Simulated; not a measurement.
# The (211) face of bcc Ta (12-atom slab): surface electronic structure, part 3 of 4

Wanted: the bands by layer, the work function or ionisation potential, and valence spectra of the (211) face of bcc Ta (12-atom slab).

DFT, PBEsol, plane-wave PAW, default files, scalar-relativistic (the session's first sound run).

So far, work function, upper face (eV): step 3 (relaxing the atoms) 4.03.

### 4. Layer-resolved bands, DOS and potential (continued)

Shapes are the site's partial DOS without matrix elements, which overweights lines from ligand s bands. Emission peaks, by row:

| line | energy (eV) | height (%) |
| --- | --- | --- |
| Ta L-beta5 | -1.5 | 100 |

Recipe: projected DOS times atomic cross section and asymmetry factor (linear light, 54.7° from the polarisation), occupied states only, Fermi edge at 300 K, a Lorentzian width of 0.05 eV growing by 0.03 eV per eV of binding energy, and a resolution of 0.15 eV. Each atom is damped by exp[−depth/(λ cos θ)], θ = 30° from the normal, λ from the universal curve. The files freeze Ta 4f, so the spectra stop above those lines. Curves are cut 10 eV under the photon energy, above any shell that the free atom's threshold puts out of reach, or at the lower edge of the window: 9.7 eV at 21.2 eV, 9.7 eV at 60 eV, 9.7 eV at 400 eV, 9.7 eV at 1486.7 eV and 9.7 eV at 5414.7 eV. A star in tables and legends marks shells that hold the states left over by the projection (1.6 % of the filled ones), a stand-in for orbitals that the files don't project on. Matrix elements of the solid and inelastic losses aren't modelled, nor non-dipole terms, which matter above 3 keV.

How the area divides among the shells (%):

| shell | 21.2 eV | 60 eV | 400 eV | 1486.7 eV | 5414.7 eV |
| --- | --- | --- | --- | --- | --- |
| Ta 6s | 0.1 | 0.6 | 5.4 | 3.7 | 8.7 |
| Ta 5d | 99.7 | 99.2 | 94.3 | 96.0 | 90.8 |

Regions along c: top from 19.8 to 25.6 Å, middle from 12.6 to 16.2 Å.

States with weight above 0.08 nearest the zero at (0,½) of the zone, within the window kept, -7.8 to 2.1 eV (levels that the program groups as degenerate share a row):

| E (eV) | weight, total | weight, top | weight, middle |
| --- | --- | --- | --- |
| -1.68 | 2.00 | 0.36 | 0.57 |
| -1.52 | 2.00 | 0.17 | 0.61 |
| -1.14 | 2.00 | 0.28 | 0.29 |
| -0.86 | 2.00 | 0.41 | 0.45 |
| -0.34 | 2.00 | 0.25 | 0.66 |
| -0.05 | 2.00 | 0.24 | 0.45 |
| 0.15 | 2.00 | 0.62 | 0.27 |
| 0.60 | 2.00 | 0.31 | 0.47 |
| 0.74 | 2.00 | 0.40 | 0.52 |
| 1.39 | 2.00 | 0.71 | 0.16 |

States with weight above 0.08 nearest the zero at (½,½) of the zone, within the window kept, -7.8 to 2.1 eV (levels that the program groups as degenerate share a row):

| E (eV) | weight, total | weight, top | weight, middle |
| --- | --- | --- | --- |
| -1.31 | 2.00 | 0.30 | 0.33 |
| -1.01 | 2.00 | 0.35 | 0.52 |
| -0.71 | 2.00 | 0.46 | 0.21 |
| -0.66 | 2.00 | 0.40 | 0.32 |
| -0.55 | 2.00 | 0.12 | 1.05 |
| -0.40 | 2.00 | 0.24 | 0.58 |
| -0.35 | 2.00 | 0.46 | 0.31 |
| -0.11 | 2.00 | 0.48 | 0.29 |
| 0.29 | 2.00 | 0.44 | 0.31 |
| 1.08 | 2.00 | 0.32 | 0.50 |

The largest force component on a free atom is 0.012 eV/Å, so the atoms are at rest for these settings too. At the Fermi level the DOS is 16.84 states/eV a cell, and on the broadened curves Ta 5d holds 86 % of the total there.

### 5. With spin–orbit coupling

This step: DFT, PBEsol, plane-wave PAW, default files, with spin-orbit coupling.

Spin–orbit coupling splits and shifts levels of heavy atoms, so the bands are solved again with spinors.

File input.yaml:

```yaml
crystal:
  lattice:
    - [5.4766761838, 0.0, 0.0]
    - [-6.970315143, 2.4391022067, 0.0]
    - [0.0, 0.0, 28.8309092157]
  atoms:
    - { symbol: Ta, position: [0.1349789834, 0.1349789834, 0.7477548009] }
    - { symbol: Ta, position: [0.7325137832, 0.2325137832, 0.7086679508] }
    - { symbol: Ta, position: [0.4224802795, 0.4224802795, 0.6615799423] }
    - { symbol: Ta, position: [0.0852048824, 0.5852048824, 0.615452082] }
    - { symbol: Ta, position: [0.75, 0.75, 0.570146824] }
    - { symbol: Ta, position: [0.416666667, 0.916666667, 0.523382275] }
    - { symbol: Ta, position: [0.083333333, 0.083333333, 0.476617725] }
    - { symbol: Ta, position: [0.75, 0.25, 0.429853176] }
    - { symbol: Ta, position: [0.4147951176, 0.4147951176, 0.384547918] }
    - { symbol: Ta, position: [0.0775197205, 0.5775197205, 0.3384200577] }
    - { symbol: Ta, position: [0.7674862168, 0.7674862168, 0.2913320492] }
    - { symbol: Ta, position: [0.3650210166, 0.8650210166, 0.2522451991] }
kpoints:
  mp_grid: { grid: [20, 20, 1] }
  band_path:
    path:
      - [[0.5, 0.0, 0.0], [0.0, 0.0, 0.0], [0.0, 0.5, 0.0]]
      - [[0.5, 0.5, 0.0], [0.0, 0.0, 0.0], [0.5, -0.5, 0.0]]
    npoints: 15
scf:
  occupations: { method: fermi_dirac, width: 0.05 }
  n_extra_bands: 26
hamiltonian:
  xc: pbesol
  pseudopotentials: { kind: paw_fr }
output:
  forces: true
  write_potential: true
  volumetric_format: []
  fatbands: true
magnetization:
  noncollinear: true
  spin_orbit: true
```

Run with:

```
> dft run input.yaml --threads 4 --pin off --max-ram 14336MiB --backend cpu --events-out ev --progress --plain --runs-dir out
```

Numbers of over 12 decimals in the logs are rounded to 6 here.

Output:

```text
[...]
non-collinear run that drives no moment, with spin-orbit: no starting moment large enough to seed its density (crystal.atoms[].spin), no starting occupations that ask for one, no magnetisation constraint and no magnetic field, so the semilocal B_xc is pinned to zero
Crystal: 12 atoms, lattice volume = 385.128 Å³
Basis set: ecut = 420 eV, 7543 PW (Γ), FFT grids on a1+a2, −2a1−a2, a3, exchange–correlation on 40×64×400 points (8 copies of the dense FFT grid, shifted against one another)
Bands: 182, of which v1, the nominal top of the filled ones, is band 156 counted from 1 (155 counted from 0)
Symmetry: 4 space group operations + 4 with time reversal
[...]
k-points: 121 of 400
Projection manifold: j_resolved (fully-relativistic pseudo-atomic orbitals)
[...]
SCF iter   1: F=—  HF=-117945.763386 eV  |F-HF|=—  |Δ(HF+E_count)|=         —  Δρ=4.63e-2  dr2=1.90e2  dr2_m=0.00e0 (ungated)  ethr=3.10e-3  |M|=0.00e0 ∫|m|=0.00e0 μB  |m|>n=0.0e0 m-floor=0.0e0 τ_xc=0.0e0  β_m=1.00  ⟨swp⟩=8.8  Hψ=61310  notcnv=0  defer=460
[...]
spin=Noncollinear: LDOS preconditioning applied to the charge; magnetization (m_x, m_y, m_z) channels mix plain (no charge-response kernel on spin).
SCF iter   2: F=—  HF=-117944.906925 eV  |F-HF|=—  |Δ(HF+E_count)|=   8.56e-1  Δρ=4.51e-2  dr2=2.28e2  dr2_m=0.00e0 (ungated)  ethr=3.10e-3  |M|=0.00e0 ∫|m|=0.00e0 μB  |m|>n=0.0e0 m-floor=0.0e0 τ_xc=0.0e0  β_m=0.64  ⟨swp⟩=9.5  Hψ=41554  notcnv=0  defer=1504
[...]
SCF iter  11: F=-117938.436626 eV  HF=-117938.436626 eV  |F-HF|=8.73e-11  |Δ(HF+E_count)|=   5.70e-8  Δρ=7.35e-7  dr2=5.50e-9  dr2_m=0.00e0 (ungated)  ethr=6.41e-11  |M|=0.00e0 ∫|m|=0.00e0 μB  |m|>n=0.0e0 m-floor=0.0e0 τ_xc=0.0e0  ⟨swp⟩=28.2  Hψ=104872  notcnv=0
SCF 1 converged in 11 iterations: F = -117938.436626 eV  dr2 = 5.50e-9
[...]
SCF converged after 11 iterations
Magnetization: |M| = 0.0000 μB,  M = (+0.0000, +0.0000, +0.0000) μB
Absolute magnetization: 0.0000 μB (∫|m|)
  site 0: m = (+0.0000, +0.0000, +0.0000) μB, |m| = 0.0000 μB  (R = 1.08 Å)
  site 1: m = (+0.0000, +0.0000, +0.0000) μB, |m| = 0.0000 μB  (R = 1.17 Å)
  site 2: m = (+0.0000, +0.0000, +0.0000) μB, |m| = 0.0000 μB  (R = 1.08 Å)
  site 3: m = (+0.0000, +0.0000, +0.0000) μB, |m| = 0.0000 μB  (R = 1.16 Å)
  site 4: m = (+0.0000, +0.0000, +0.0000) μB, |m| = 0.0000 μB  (R = 1.15 Å)
  site 5: m = (+0.0000, +0.0000, +0.0000) μB, |m| = 0.0000 μB  (R = 1.16 Å)
  site 6: m = (+0.0000, +0.0000, +0.0000) μB, |m| = 0.0000 μB  (R = 1.16 Å)
  site 7: m = (+0.0000, +0.0000, +0.0000) μB, |m| = 0.0000 μB  (R = 1.15 Å)
  site 8: m = (+0.0000, +0.0000, +0.0000) μB, |m| = 0.0000 μB  (R = 1.16 Å)
  site 9: m = (+0.0000, +0.0000, +0.0000) μB, |m| = 0.0000 μB  (R = 1.08 Å)
  site 10: m = (+0.0000, +0.0000, +0.0000) μB, |m| = 0.0000 μB  (R = 1.17 Å)
  site 11: m = (+0.0000, +0.0000, +0.0000) μB, |m| = 0.0000 μB  (R = 1.08 Å)
Free energy (F): -117938.436626 eV
[...]
Internal energy: -117938.294565 eV  (E = F + TS)
E sigma→0 (E₀):  -117938.365595 eV
Entropy (-TS):   -0.142061 eV (-11.838 meV/atom)
Fermi energy:    8.684262 eV
[...]
--- Forces (eV/Å), atoms counted from 1 ---
  atom   1  Ta    -0.00495139     0.00808558     0.00663276
  atom   2  Ta     0.01549435    -0.02530217     0.00399957
  atom   3  Ta    -0.00971936     0.01587165    -0.01844102
  atom   4  Ta    -0.00341567     0.00557777     0.01355416
  atom   5  Ta     0.01398657    -0.02283998    -0.18917582
  atom   6  Ta     0.00952418    -0.01555292     0.01260133
  atom   7  Ta    -0.00952418     0.01555292    -0.01260133
  atom   8  Ta    -0.01398657     0.02283998     0.18917582
  atom   9  Ta     0.00341567    -0.00557777    -0.01355416
  atom  10  Ta     0.00971936    -0.01587165     0.01844102
  atom  11  Ta    -0.01549435     0.02530217    -0.00399957
  atom  12  Ta     0.00495139    -0.00808558    -0.00663276
  max |Σ_I F_I| component: 8.67e-18 eV/Å
--- Band table (eV; the first three rows and the last of 121) ---
  k-point 0: bands = [... 152 lower, 8.6969, 8.6969, 8.8623, 8.8623, 8.9568, 8.9568, 9.0088, 9.0088, ... 22 higher]
  k-point 1: bands = [... 152 lower, 8.6938, 8.6938, 8.8748, 8.8748, 8.9275, 8.9275, 9.0180, 9.0180, ... 22 higher]
  k-point 2: bands = [... 152 lower, 8.7276, 8.7276, 8.7961, 8.7961, 8.8626, 8.8626, 8.9931, 8.9931, ... 22 higher]
  k-point 120: bands = [... 152 lower, 8.3454, 8.3454, 8.3454, 8.3454, 8.5732, 8.5732, 8.5732, 8.5732, ... 22 higher]
```

The job ended after 33 min (4 threads of Arm Neoverse V2, shared host; peak memory 11 GiB).

This step gave:

* free energy: -117938.4366 eV
* energy at zero smearing: -117938.3656 eV
* smearing term TS: 0.1421 eV
* Fermi energy: 8.684 eV
* work function, upper face: 4.062 eV
* work function, lower face: 4.062 eV

The electronic bands at the labelled points (eV, zero at the Fermi level; # counts the bands kept):

| point | #55 | #56 | #57 | #58 | #59 | #60 | #61 | #62 |
| --- | --- | --- | --- | --- | --- | --- | --- | --- |
| (½,0) | -0.57 | -0.57 | -0.20 | -0.20 | -0.18 | -0.18 | 0.53 | 0.53 |
| 0.47 of the way | -0.48 | -0.48 | -0.34 | -0.34 | -0.26 | -0.26 | -0.04 | -0.04 |
| Γ | -0.06 | -0.06 | 0.01 | 0.01 | 0.18 | 0.18 | 0.27 | 0.27 |
| 0.53 of the way | -0.29 | -0.29 | -0.20 | -0.20 | -0.15 | -0.15 | -0.12 | -0.12 |
| (0,½) | -0.05 | -0.05 | 0.15 | 0.15 | 0.15 | 0.15 | 0.57 | 0.57 |
| jump to (½,½) | -0.39 | -0.39 | -0.34 | -0.34 | -0.34 | -0.34 | -0.11 | -0.11 |
| 0.47 of the way | -0.25 | -0.25 | -0.17 | -0.17 | -0.01 | -0.01 | 0.24 | 0.24 |
| Γ | -0.06 | -0.06 | 0.01 | 0.01 | 0.18 | 0.18 | 0.27 | 0.27 |
| 0.47 of the way | 0.04 | 0.04 | 0.07 | 0.07 | 0.16 | 0.16 | 0.22 | 0.22 |
| (½,−½) | -0.39 | -0.39 | -0.34 | -0.34 | -0.34 | -0.34 | -0.11 | -0.11 |

The two runs compared:

| quantity | this run | base run | difference |
| --- | --- | --- | --- |
| work function, upper face (eV) | 4.0623 | 4.0371 | 0.0252 |
| work function, lower face (eV) | 4.0623 | 4.0371 | 0.0252 |

Of the bands kept, 12 cross the Fermi level on this path (spinor bands, one electron each).

(Part 3 of 4 ends here.)

[Logs are printed without paths, hosts, clocks, repeated set-up lines and the standing remarks that a program may print on its own settings, such as how far it seeks lower states.]

[Hosts, paths, dates, database ids (printed as entryN), source tags and the programs' standing remarks are cut or masked in the printed files.]

[Maps of the electrostatic potential energy from the program leave out the sawtooth potential of an applied field or a dipole correction, so their vacuum need not be flat; work functions include it.]
